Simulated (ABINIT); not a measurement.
# Beyond one shot: PbI2 (P-3m1), part 3 of 3

Wanted: G0W0 and self-consistent gaps of PbI2 (P-3m1), with the cost of the cycles.

ABINIT 10.8.3; PBE and many-body steps on it, plane waves. Known limits of the many-body steps: not at the basis limit; no spin-orbit coupling; coarse k mesh.

So far. Step 11 (QSGW, cycle 3): Against the cycle before, the gap moves by +0.033 eV.

## (14) QSGW, cycle 4

This step: QSGW on PBE, plane waves, norm-conserving pseudopotentials.

run.abi

```
acell 3*1.0 Angstrom
rprim 
  4.554999999978 0.000000000005 0.000000000000
  -2.277499999993 3.944745714217 0.000000000000
  0.000000000000 0.000000000000 6.977000000000
ntypat 2
znucl 82 53
natom 3
typat 1 2 2
xred 
  0.000000000000 0.000000000000 0.000000000000
  0.333333333333 0.666666666667 0.265000000000
  0.666666666667 0.333333333333 0.735000000000
pp_dirpath "pseudos"
pseudos "Pb.upf, I.upf"
ecut 34
ngkpt 3 3 1
nshiftk 1
shiftk 0 0 0
kptopt 1
chksymbreak 0
istwfk *1
occopt 1
irdwfk 1
optdriver 4
nband 87
gwcalctyp 28
ecutsigx 34
symsigma 0
nkptgw 3
kptgw 
  0.0000000000 0.0000000000 0.0000000000
  0.3333333333 0.0000000000 0.0000000000
  0.3333333333 0.3333333333 0.0000000000
bdgw 
  30 42
  30 42
  30 42
ecuteps 3.2
irdscr 1
ppmodel 1
irdqps 1
rhoqpmix 0.3
indata_prefix "in"
outdata_prefix "out"
tmpdata_prefix "tmp"
```

On the command line:

```bash
$ OMP_NUM_THREADS=1 mpirun -n 4 abinit run.abi > log
```

Numbers of over 12 decimals in the logs are rounded to 6 here.

The log of the run:

```text
.Version 10.8.3 of ABINIT. v10.8.2 released Aug 2026.

 Symmetries : space group P-3 m 1 (#164); Bravais hP (primitive hexag.)
[... echo of the input left out ...]
== DATASET  1 ==================================================================
-   mpi_nproc: 4, omp_nthreads: 1 (-1 if OMP is not activated)

--- !DatasetInfo
iteration_state: {dtset: 1, }
dimensions: {natom: 3, nkpt: 3, mband: 87, nsppol: 1, nspinor: 1, nspden: 1, mpw: 8051, }
cutoff_energies: {ecut:  34.0, pawecutdg:  -1.0, }
[...]
Convergence of QP corrections
 >>>>> For spin  1 <<<<<
.  kptgw no:  1; Maximum DeltaE = (   0.000   0.000) for band index:  1
.  kptgw no:  2; Maximum DeltaE = (   0.000   0.000) for band index:  1
.  kptgw no:  3; Maximum DeltaE = (   0.000   0.000) for band index:  1

== END DATASET(S) ==============================================================
================================================================================

 -outvars: echo values of variables after computation  --------
           etotal      0.0000000000E+00
            nband          87
             nkpt           3
          spgroup         164
 [... the other variables as echoed above ...]

 Calculation completed.
```

It took 19 s on 4 MPI ranks of Arm Neoverse V1, shared host; peak memory 1 GiB.

This step gave:

| Property | Result |
| --- | --- |
| quasiparticle gap on the points computed | 3.818 eV |
| gap of the density functional on the mesh | 2.796 eV |
| k of the valence top | 0.3333, 0, 0 |
| k of the conduction bottom | 0, 0, 0 |
| least direct quasiparticle gap on the computed points | 4.291 eV |

Against the cycle before, the gap moves by +0.005 eV.

## (15) Screening, 3×3×1 mesh, 87 bands, screening to 87.1 eV

This step: RPA screening on PBE, plane waves, norm-conserving pseudopotentials.

Edit run.abi of step 14 so:

```diff
@@ -24,21 +24,13 @@
 irdwfk 1
-optdriver 4
+optdriver 3
 nband 87
+ecuteps 3.2
+inclvkb 2
+awtr 1
+symchi 1
 gwcalctyp 28
-ecutsigx 34
-symsigma 0
-nkptgw 3
-kptgw 
-  0.0000000000 0.0000000000 0.0000000000
-  0.3333333333 0.0000000000 0.0000000000
-  0.3333333333 0.3333333333 0.0000000000
-bdgw 
-  30 42
-  30 42
-  30 42
-ecuteps 3.2
-irdscr 1
-ppmodel 1
-irdqps 1
-rhoqpmix 0.3
+mbpt_sciss 1.273 eV
+nqptdm 1
+qptdm 
+  0 0 0
 indata_prefix "in"
```

The log of the run:

```text
.Version 10.8.3 of ABINIT. v10.8.2 released Aug 2026.

 Symmetries : space group P-3 m 1 (#164); Bravais hP (primitive hexag.)
[... echo of the input left out ...]
== DATASET  1 ==================================================================
-   mpi_nproc: 4, omp_nthreads: 1 (-1 if OMP is not activated)

--- !DatasetInfo
iteration_state: {dtset: 1, }
dimensions: {natom: 3, nkpt: 3, mband: 87, nsppol: 1, nspinor: 1, nspden: 1, mpw: 8051, }
cutoff_energies: {ecut:  34.0, pawecutdg:  -1.0, }
[...]
[... chi0 elements left out ...]
 For q-point:  0.000010 0.000020 0.000030
  dielectric constant =   5.0569
  dielectric constant without local fields =   6.0728

  Average fulfillment of the sum rule on Im[epsilon] for q-point    1 :     36.25  [%]
[... wings left out ...]
== END DATASET(S) ==============================================================
================================================================================

 -outvars: echo values of variables after computation  --------
           etotal      0.0000000000E+00
            nband          87
             nkpt           3
          spgroup         164
 [... the other variables as echoed above ...]

 Calculation completed.
```

It took 12 s on 4 MPI ranks; peak memory 0.74 GiB; 48 s of CPU time.

Numbers from this step:

- ε∞ with local fields, on this mesh, along the program's q direction: 5.057
- the same without local fields: 6.073
- plasma frequency: 28.14 eV
- plane waves in the screening matrix: 239

This screening uses the functional's bands under a rigid shift, the mean opening of the cycle before.

## (16) Screening, 3×3×1 mesh, 87 bands, screening to 87.1 eV

This step: RPA screening on PBE from quasiparticle energies and orbitals, plane waves, norm-conserving pseudopotentials.

Edit run.abi of step 15 so:

```diff
@@ -30,7 +30,8 @@
 symchi 1
+irdqps 1
 gwcalctyp 28
-mbpt_sciss 1.273 eV
-nqptdm 1
+nqptdm 2
 qptdm 
-  0 0 0
+  0.3333333333 0.0000000000 0.0000000000
+  0.3333333333 0.3333333333 0.0000000000
 indata_prefix "in"
```

mrgscr.stdin

```
2
merged
q0_SCR
out_SCR
1
```

On the command line:

```bash
$ OMP_NUM_THREADS=1 mpirun -n 4 abinit run.abi > log; mrgscr < mrgscr.stdin
```

The log of the run:

```text
.Version 10.8.3 of ABINIT. v10.8.2 released Aug 2026.

 Symmetries : space group P-3 m 1 (#164); Bravais hP (primitive hexag.)
[... echo of the input left out ...]
== DATASET  1 ==================================================================
-   mpi_nproc: 4, omp_nthreads: 1 (-1 if OMP is not activated)

--- !DatasetInfo
iteration_state: {dtset: 1, }
dimensions: {natom: 3, nkpt: 3, mband: 87, nsppol: 1, nspinor: 1, nspden: 1, mpw: 8051, }
cutoff_energies: {ecut:  34.0, pawecutdg:  -1.0, }
[...]
q-point number  2        q = ( 0.333333, 0.333333, 0.000000) [r.l.u.]
--------------------------------------------------------------------------------
[... chi0 elements left out ...]
  Average fulfillment of the sum rule on Im[epsilon] for q-point    3 :     38.13  [%]

== END DATASET(S) ==============================================================
================================================================================

 -outvars: echo values of variables after computation  --------
           etotal      0.0000000000E+00
            nband          87
             nkpt           3
          spgroup         164
 [... the other variables as echoed above ...]

 Calculation completed.
```

Elapsed: 6.1 s, on 4 MPI ranks; peak memory 0.65 GiB.

Numbers from this step:

```yaml
plasma_frequency: 28.14 eV
plane_waves_in_the_screening_matrix: 239
```

This screening reads the quasiparticle levels of the cycle before.

## (17) QSGW, cycle 5

This step: QSGW on PBE, plane waves, norm-conserving pseudopotentials.

Edit run.abi of step 16 so:

```diff
@@ -24,14 +24,21 @@
 irdwfk 1
-optdriver 3
+optdriver 4
 nband 87
-ecuteps 3.2
-inclvkb 2
-awtr 1
-symchi 1
-irdqps 1
 gwcalctyp 28
-nqptdm 2
-qptdm 
+ecutsigx 34
+symsigma 0
+nkptgw 3
+kptgw 
+  0.0000000000 0.0000000000 0.0000000000
   0.3333333333 0.0000000000 0.0000000000
   0.3333333333 0.3333333333 0.0000000000
+bdgw 
+  30 42
+  30 42
+  30 42
+ecuteps 3.2
+irdscr 1
+ppmodel 1
+irdqps 1
+rhoqpmix 0.3
 indata_prefix "in"
```

On the command line:

```bash
$ OMP_NUM_THREADS=1 mpirun -n 4 abinit run.abi > log
```

The log of the run:

```text
.Version 10.8.3 of ABINIT. v10.8.2 released Aug 2026.

 Symmetries : space group P-3 m 1 (#164); Bravais hP (primitive hexag.)
[... echo of the input left out ...]
== DATASET  1 ==================================================================
-   mpi_nproc: 4, omp_nthreads: 1 (-1 if OMP is not activated)

--- !DatasetInfo
iteration_state: {dtset: 1, }
dimensions: {natom: 3, nkpt: 3, mband: 87, nsppol: 1, nspinor: 1, nspden: 1, mpw: 8051, }
cutoff_energies: {ecut:  34.0, pawecutdg:  -1.0, }
[...]
Convergence of QP corrections
 >>>>> For spin  1 <<<<<
.  kptgw no:  1; Maximum DeltaE = (   0.000   0.000) for band index:  1
.  kptgw no:  2; Maximum DeltaE = (   0.000   0.000) for band index:  1
.  kptgw no:  3; Maximum DeltaE = (   0.000   0.000) for band index:  1

== END DATASET(S) ==============================================================
================================================================================

 -outvars: echo values of variables after computation  --------
           etotal      0.0000000000E+00
            nband          87
             nkpt           3
          spgroup         164
 [... the other variables as echoed above ...]

 Calculation completed.
```

The job ended after 19 s (4 MPI ranks; peak memory 1 GiB).

Numbers from this step:

* quasiparticle gap on the points computed: 3.816 eV
* gap of the density functional on the mesh: 2.796 eV
* k of the valence top: 0.3333, 0, 0
* k of the conduction bottom: 0, 0, 0
* least direct quasiparticle gap on the computed points: 4.288 eV

Against the cycle before, the gap moves by −0.002 eV.

## (18) The runs together

Times are wall times on 4 MPI ranks of Arm Neoverse V1, shared host, good to a factor of about two. A run's time includes the screening step that it read.

| run | mesh | bands | screening cutoff (eV) | DFT gap (eV) | gap on the mesh (eV) | direct (eV) | ε∞ used | time |
| --- | --- | --- | --- | --- | --- | --- | --- | --- |
| G0W0 | 3×3×1 | 87 | 87.1 | 2.796 | 3.552 | 4.017 | 6.08 | 22 s |
| QSGW, cycle 1 | 3×3×1 | 87 | 87.1 | 2.796 | 3.684 | 4.171 | 6.08 | 34 s |
| QSGW, cycle 2 | 3×3×1 | 87 | 87.1 | 2.796 | 3.780 | 4.262 | 5.12 | 37 s |
| QSGW, cycle 3 | 3×3×1 | 87 | 87.1 | 2.796 | 3.813 | 4.289 | 5.07 | 38 s |
| QSGW, cycle 4 | 3×3×1 | 87 | 87.1 | 2.796 | 3.818 | 4.291 | 5.06 | 37 s |
| QSGW, cycle 5 | 3×3×1 | 87 | 87.1 | 2.796 | 3.816 | 4.288 | 5.06 | 37 s |

## (19) What came out

```yaml
g0w0: 3.552 eV
qsgw_cycle_1: 3.684 eV
qsgw_cycle_2: 3.780 eV
qsgw_cycle_3: 3.813 eV
qsgw_cycle_4: 3.818 eV
qsgw_cycle_5: 3.816 eV
known_limits: not at the basis limit; no spin-orbit coupling; coarse k mesh
```

What this shows: Only the bands that the input lists are updated; the others, empty or deep, keep the functional's energies or take a rigid shift. QSGW ends at 3.82 eV, +0.26 eV from G0W0, after 5 cycles that took 2.8 min beside the first screening; the last moved the gap by 0.002 eV. Bands and cutoff are finite, so the gap is not at the basis limit. The miss can reach some tenths of an eV and take either sign; the mesh is an error of its own. In the G0W0 runs levels were corrected at 2 k points alone, so a gap called «on the mesh» is the least over those, and an edge elsewhere would be missed. A denser mesh or path gives a starting gap of 2.23 eV: the GW mesh misses a band edge, so its gaps are not the fundamental one. The 3×3×1 mesh is coarse for this cell, which bears on the long-range parts of exchange and screening. Where an edge is built on 6p states of lead, bismuth or thallium, scalar-relativistic gaps usually stand too wide, by a few tenths to over one eV. In the updated screening the q = 0 part is built from Kohn-Sham bands under a rigid shift, the other q from the quasiparticle levels. The many-body steps are scalar-relativistic: spin-orbit coupling is not in them.

[Paths, hosts, dates, memory and timing lines, banners, echoed tables and standing remarks are left out of the program output.]

[Logs are printed without paths, hosts, clocks, repeated set-up lines and the standing remarks that a program may print on its own settings, such as how far it seeks lower states.]

[Runs of the session that timed out or met a known fault of the program may be left out.]

[Hosts, paths, dates, database ids (printed as entryN), source tags and the programs' standing remarks are cut or masked in the printed files.]

[G0W0 gaps are taken among the corrected bands and points alone; a level outside them can change the order at an edge.]

[Where the unnamed code stands beside ABINIT at settings called matched, ABINIT's density can come from a denser mesh and the files from another edition; pairs whose starting gaps differed by over 0.03 eV were left out, so agreement reads better than it is.]
